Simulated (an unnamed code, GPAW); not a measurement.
# Energy-loss spectra of BiAs (model structure) at finite momentum

What would EELS show for BiAs (model structure) at finite q? The structure is a model built here, which may or may not match a known phase. The cell is first relaxed with the unnamed code.

Calculated with GPAW 26.7.0; DFT, PBE, plane-wave PAW (GPAW data sets), scalar-relativistic, RPA, finite momentum transfer.

## 1. Set-up

The cell holds 2 atoms: 1 Bi and 1 As. Its edges and angles: a = 4.193 Å, b = 4.193 Å, c = 26.672 Å, α = 90.0°, β = 90.0°, γ = 60.0°. All Sb replaced by Bi in a single layer of SbAs. Vacuum lies along c. The height across the vacuum is the one that the program set for its solve, not the one typed.

## 2. Relaxation

Spectra hang on bond lengths, so the cell is first brought to its minimum.

This step: DFT, PBE, plane-wave PAW, default files, scalar-relativistic, relaxation (unnamed code).

File input.yaml:

```yaml
crystal:
  lattice:
    - [4.1930637839, 0.0, 0.0]
    - [2.096531892, 3.6312997566, 0.0]
    - [0.0, 0.0, 17.39222307]
  atoms:
    - { symbol: Bi, position: [0.6666666667, 0.6666666667, 0.54128088] }
    - { symbol: As, position: [0.0, 0.0, 0.45871912] }
  periodic: [true, true, false]
kpoints:
  mp_grid: { grid: [6, 6, 1] }
scf:
  occupations: { method: fermi_dirac, width: 0.05 }
hamiltonian:
  xc: pbe
output:
  forces: true
  stress: true
relax:
  f_tol: 0.02
  max_steps: 50
  cell: {}
```

Launch:

```
$ dft run input.yaml --threads 1 --pin off --max-ram 4096MiB --backend cpu --events-out ev --progress --plain --runs-dir out
```

Numbers of over 12 decimals in the logs are rounded to 6 here.

What it wrote:

```text
[...]
--- Relaxed structure (6 steps of the walk, 5 accepted, 1 SCFs on fresh bases) ---
  F+E_penalty+E_count = -17252.47527113 eV   max|allowed force component| = 1.932e-3 eV/Å   (the final SCF, on the basis selected at the relaxed cell)
  cell:  # Å, volume = 370.4345 Å³
    - [4.004642, -2.7570256272632003e-11, 0]
    - [2.002321, 3.468122, 0]
    - [0, 0, 26.671865]
  atoms:
    - { symbol: Bi, position: [0.666667, 0.666667, 0.355018] }
    - { symbol: As, position: [1.599224587641545e-17, 0, 0.297063] }
[key lines of the parts left out:]
SCF converged after 7 iterations
Free energy (F): -17252.475271 eV
Fermi energy:    -4.267992 eV
P = ½ c Tr σ = 0.0050 N/m
```

Wall time 33 s (1 thread of Arm Neoverse V1, shared host); peak memory 0.48 GiB.

With the open boundary the program solves in a cell lengthened to 26.7 Å along the normal; volumes below are of that cell.

Step by step:

| step | energy less that of the first step (eV) | largest force component (eV/Å) | volume (Å³) |
| --- | --- | --- | --- |
| 1 | 0.0000 | 0.3712 | 406.11 |
| 2 | 0.0167 | 1.2068 | 382.40 |
| 3 | -0.0473 | 0.0778 | 394.49 |
| 4 | -0.0703 | 0.1296 | 384.17 |
| 5 | -0.0834 | 0.0452 | 369.21 |
| 6 | -0.0836 | 0.0017 | 370.43 |
| 7* | -0.0827 | 0.0019 | 370.43 |

Relaxation steps marked * repeat the geometry before them on a plane-wave basis chosen anew for their cell, so energy and pressure can jump there. Relaxation step 2 was tried and not accepted.

The run keeps the 6 symmetry operations that it works with, so distortions that break them were not tested.

| cell as run | before | after | change |
| --- | --- | --- | --- |
| a (Å) | 4.193 | 4.005 | -4.5 % |
| b (Å) | 4.193 | 4.005 | -4.5 % |

The atoms that moved most (Å, along periodic axes as changes of fractional coordinates times the final cell, across vacuum about the mean position):

| atom | dx | dy | dz | length |
| --- | --- | --- | --- | --- |
| Bi1 | 0.000 | 0.000 | 0.055 | 0.055 |
| As2 | 0.000 | 0.000 | -0.055 | 0.055 |

Final coordinates:

```
Bi As
1.0
     4.00464    0.00000    0.00000
     2.00232    3.46812    0.00000
     0.00000    0.00000   26.67187
Bi As
1 1
Direct
  0.66667 0.66667 0.35502
  0.00000 0.00000 0.29706
```

The relaxation ends with a largest force component of 0.0019 eV/Å.

## 3. Ground state

First the ground state: is it a metal or has it a gap?

This step: DFT, PBE, plane-wave PAW (GPAW data sets), scalar-relativistic, ground state (GPAW 26.7.0).

The cell differs from the one that the last finished run ended in (c 26.672 → 17.392 Å).

File gs.py:

```python
from ase import Atoms
from ase.dft.bandgap import bandgap
from gpaw import GPAW, PW, FermiDirac

atoms = Atoms(['Bi', 'As'],
              cell=[[4.004642134691, -0.000000000029, 0.000000000000],
                    [2.002321067370, 3.468121821693, 0.000000000000],
                    [0.000000000000, 0.000000000000, 17.392223070000]],
              scaled_positions=[[0.666666666667, 0.666666666667, 0.544438812700],
                                [0.000000000000, 0.000000000000, 0.455561187300]],
              pbc=[True, True, False])
atoms.calc = GPAW(mode=PW(450), xc='PBE', kpts={'size': (7, 7, 1), 'gamma': True},
                  occupations=FermiDirac(0.05), maxiter=150, txt='gs.txt')
print('energy (eV)', atoms.get_potential_energy())
print('Fermi level (eV)', atoms.calc.get_fermi_level())
print('valence electrons', atoms.calc.get_number_of_electrons())
print('gap (eV)', bandgap(atoms.calc, output=None)[0])
print('direct gap (eV)', bandgap(atoms.calc, direct=True, output=None)[0])
atoms.calc.write('gs.gpw')
```

Launch:

```
$ OMP_NUM_THREADS=1 python gs.py
```

What it wrote:

```text
__  _  _
 | _ |_)|_||  |
 |__||  | ||/\| - 26.7.0

Versions:
  Python: 3.12.14
  ASE:    3.29.0
  Numpy:  2.5.5
  Scipy:  1.18.1
  Libxc:  7.0.0

Input parameters:
  mode=PW(ecut=450.000000),
  kpts=MonkhorstPack(size=(7, 7, 1), gamma=True),
  maxiter=150,
  occupations=Occupations(name='fermi-dirac', width=0.05, fixmagmom=False),
  xc=XC(name='PBE')

Diagonalizing LCAO Hamiltonian
Converting LCAO to pw mode

[...]
|          3 |       -24.775 |     2.000 |
[...]
|         11 |         0.894 |     0.000 |
|         12 |         0.894 |     0.000 |

Gap: 1.095 eV
Transition (v -> c):
  (s=0, k=0, n=9, [0.00, 0.00, 0.00]) -> (s=0, k=0, n=10, [0.00, 0.00, 0.00])
No difference between direct/indirect transitions
vacuum-level: 2.495  # V

--- standard output ---
energy (eV) -9.142422
Fermi level (eV) -1.791680
valence electrons 20.0
gap (eV) 1.094532
direct gap (eV) 1.094532
[key lines of the parts left out:]
Converged in 11 steps
Free energy:      -9.142423
dipole moment: (-17.444885, -10.071809, 0.097517)  # |e|*Ang
```

This step gave:

```
energy                 : -9.142 eV
Fermi energy           : -1.792 eV
gap on the k-mesh      : 1.095 eV
direct gap on the mesh : 1.095 eV
electrons              : 20
```

There is a gap, 1.09 eV on this mesh (points off the mesh can give less).

## 4. Bands for the response

At the fixed density, many empty bands are solved on the mesh of the response, since the spectrum sums over them.

This step: DFT, PBE, plane-wave PAW (GPAW data sets), scalar-relativistic, bands at fixed density (GPAW 26.7.0).

File nscf.py:

```python
from ase.dft.bandgap import bandgap
from gpaw import GPAW, FermiDirac

calc = GPAW('gs.gpw').fixed_density(kpts={'size': (18, 18, 1), 'gamma': True}, nbands=51, convergence={'bands': 45},
                                    occupations=FermiDirac(0.001), txt='nscf.txt')
print('gap (eV)', bandgap(calc, output=None)[0])
print('direct gap (eV)', bandgap(calc, direct=True, output=None)[0])
print('top band over the Fermi level (eV)', min(calc.get_eigenvalues(kpt=k)[44] for k in range(len(calc.get_ibz_k_points()))) - calc.get_fermi_level())
calc.write('full.gpw', mode='all')
```

Launch:

```
$ OMP_NUM_THREADS=1 python nscf.py
```

What it wrote:

```text
Diagonalizing LCAO Hamiltonian
Converting LCAO to pw mode
convergence criteria:
- Maximum integral of absolute [eigenst]ate change: 4e-08 eV^2 / valence electron
maximum number of iterations: 150

SCF iterations
|iter     |      energy | eigst |  dens |
|iter:   1||             | +3.57 |       |
|iter:   2||             | +2.09 |       |
|iter:   3||             | +1.02 |       |
[...]
|iter:  12||             | -6.38 |       |
|iter:  13||             | -6.95 |       |
|iter:  14||             | -7.51c|       |
SCF steps: 14
  __  _  _
 | _ |_)|_||  |
 |__||  | ||/\| - 26.7.0

Versions:
  Python: 3.12.14
  ASE:    3.29.0
  Numpy:  2.5.5
  Scipy:  1.18.1
  Libxc:  7.0.0

Input parameters:
  mode=PW(ecut=450.000000),
  convergence={'bands': 45},
  gpts=array([20, 20, 90]),
  kpts=MonkhorstPack(size=(18, 18, 1), gamma=True),
  maxiter=150,
  nbands=51,
  occupations=Occupations(name='fermi-dirac', width=0.001, fixmagmom=False),
  parallel={},
  xc=XC(name='PBE')

--- standard output ---
gap (eV) 1.094532
direct gap (eV) 1.094532
top band over the Fermi level (eV) 16.607934
```

## 5. Loss at finite momentum

The inverse dielectric function at finite momentum is what electrons and inelastic X-rays measure.

This step: DFT, PBE, plane-wave PAW (GPAW data sets), scalar-relativistic, RPA, finite momentum transfer (GPAW 26.7.0).

File eels.py:

```python
import numpy as np
from gpaw.response.df import DielectricFunction

df = DielectricFunction('full.gpw', frequencies={'type': 'nonlinear', 'domega0': 0.03, 'omega2': 8},
                        ecut=50,
                        eta=0.2,
                        nbands=45,
                        truncation='2D',
                        txt='df.txt')
for i, q_c in enumerate([[0.1111111111, 0.0000000000, 0.0000000000], [0.2222222222, 0.0000000000, 0.0000000000], [0.5000000000, 0.0000000000, 0.0000000000]]):
    df.get_eels_spectrum(xc='RPA', q_c=np.array(q_c), filename=f'eels_{i}.csv')
```

Launch:

```
$ OMP_NUM_THREADS=1 python eels.py
```

What it wrote:

```text
Using integrator: PointIntegrator
NonLinearFrequencyDescriptor(from 0.000 to 41.107 eV, 439 points)
Nonperiodic BCs:  [False False  True]
Using integrator: PointIntegrator
NonLinearFrequencyDescriptor(from 0.000 to 41.107 eV, 439 points)
Nonperiodic BCs:  [False False  True]

Calculating chi0 body with:
    Ground state adapter containing:
    Number of spins: 1
    Number of kpoints: 324
    Number of irreducible kpoints: 37
    Number of completely occupied states: 10
    Number of partially occupied states: 10

    Linear response parametrization:
    q_c: [0.1111111111, 0.0, 0.0]
    Number of frequency points: 439
    Planewave cutoff: 50.0
    Number of bands: 45
    Number of planewaves: 198
    Broadening (eta): 0.2

Integrating chi0 body.

Symmetries of q_c:
    Direct symmetries (Uq -> q): 2
    Indirect symmetries (TUq -> q): 0
In total 2 allowed symmetries.

171 groups of equivalent kpoints. 47.222222% reduction.

Integral kind: spectral function
```

Numbers from this step:

* centre of weight of the strongest loss peak in the window: 8.674 eV

The loss function −Im 1/ε(q,E) has structure finer than the step of the table below, so its rows give means over 0.5 eV, whole bins alone (the curve runs from 0 to 16.5 eV). Peaks (eV: height): q = 0.20 Å⁻¹ 8.52: 1.12, 10.10: 0.939; q = 0.40 Å⁻¹ 7.27: 0.573, 12.02: 0.599; q = 0.91 Å⁻¹ 7.44: 0.287.

The momentum lies along (0.87, -0.50, 0.00); shown as far as the bands summed reach, 17 eV; for a sheet the height is as the program scales it; sum at mesh points, not converged in k. Table of loss function −Im 1/ε(q,E) by energy loss; means over each step:

| energy loss (eV) | q = 0.20 Å⁻¹ | q = 0.40 Å⁻¹ | q = 0.91 Å⁻¹ |
| --- | --- | --- | --- |
| 0.5 | 0.00349 | 0.00166 | 8.3e-4 |
| 1.0 | 0.00830 | 0.00391 | 0.00193 |
| 1.5 | 0.0213 | 0.00967 | 0.00456 |
| 2.0 | 0.0611 | 0.0298 | 0.0128 |
| 2.5 | 0.0980 | 0.0479 | 0.0239 |
| 3.0 | 0.107 | 0.0472 | 0.0286 |
| 3.5 | 0.135 | 0.0556 | 0.0383 |
| 4.0 | 0.204 | 0.0772 | 0.0519 |
| 4.5 | 0.236 | 0.0971 | 0.0637 |
| 5.0 | 0.278 | 0.118 | 0.0794 |
| 5.5 | 0.357 | 0.138 | 0.100 |
| 6.0 | 0.550 | 0.197 | 0.0981 |
| 6.5 | 0.753 | 0.292 | 0.120 |
| 7.0 | 1.03 | 0.477 | 0.172 |
| 7.5 | 0.996 | 0.520 | 0.271 |
| 8.0 | 1.01 | 0.456 | 0.204 |
| 8.5 | 1.10 | 0.444 | 0.144 |
| 9.0 | 0.967 | 0.448 | 0.135 |
| 9.5 | 0.814 | 0.407 | 0.128 |
| 10.0 | 0.917 | 0.473 | 0.127 |
| 10.5 | 0.871 | 0.536 | 0.131 |
| 11.0 | 0.749 | 0.569 | 0.142 |
| 11.5 | 0.650 | 0.556 | 0.158 |
| 12.0 | 0.564 | 0.590 | 0.162 |
| 12.5 | 0.474 | 0.555 | 0.168 |
| 13.0 | 0.400 | 0.530 | 0.177 |
| 13.5 | 0.356 | 0.526 | 0.191 |
| 14.0 | 0.315 | 0.492 | 0.210 |
| 14.5 | 0.279 | 0.432 | 0.233 |
| 15.0 | 0.277 | 0.409 | 0.254 |
| 15.5 | 0.255 | 0.360 | 0.276 |
| 16.0 | 0.289 | 0.405 | 0.314 |

## 6. Results

| Property | Result |
| --- | --- |
| centre of weight of the strongest loss peak in the window (loss at finite momentum, q = 0.20 per Å) | 8.67 eV |

At q = 0.20 Å⁻¹ the loss function has distinct maxima near 7.1 eV, 8.5 eV and 10.1 eV. Heights and fine structure depend on the k-mesh and the broadening typed. Spin-orbit coupling is left out although heavy atoms are present. The window ends at 17 eV, and stronger loss can lie above it. Excitons are missing, and the PBE gap shifts the onset of loss.

[Machine, clock and banner lines and Python warnings are left out of the logs.]

[Logs are printed without paths, hosts, clocks, repeated set-up lines and the standing remarks that a program may print on its own settings, such as how far it seeks lower states.]

[Hosts, paths, dates, database ids (printed as entryN), source tags and the programs' standing remarks are cut or masked in the printed files.]
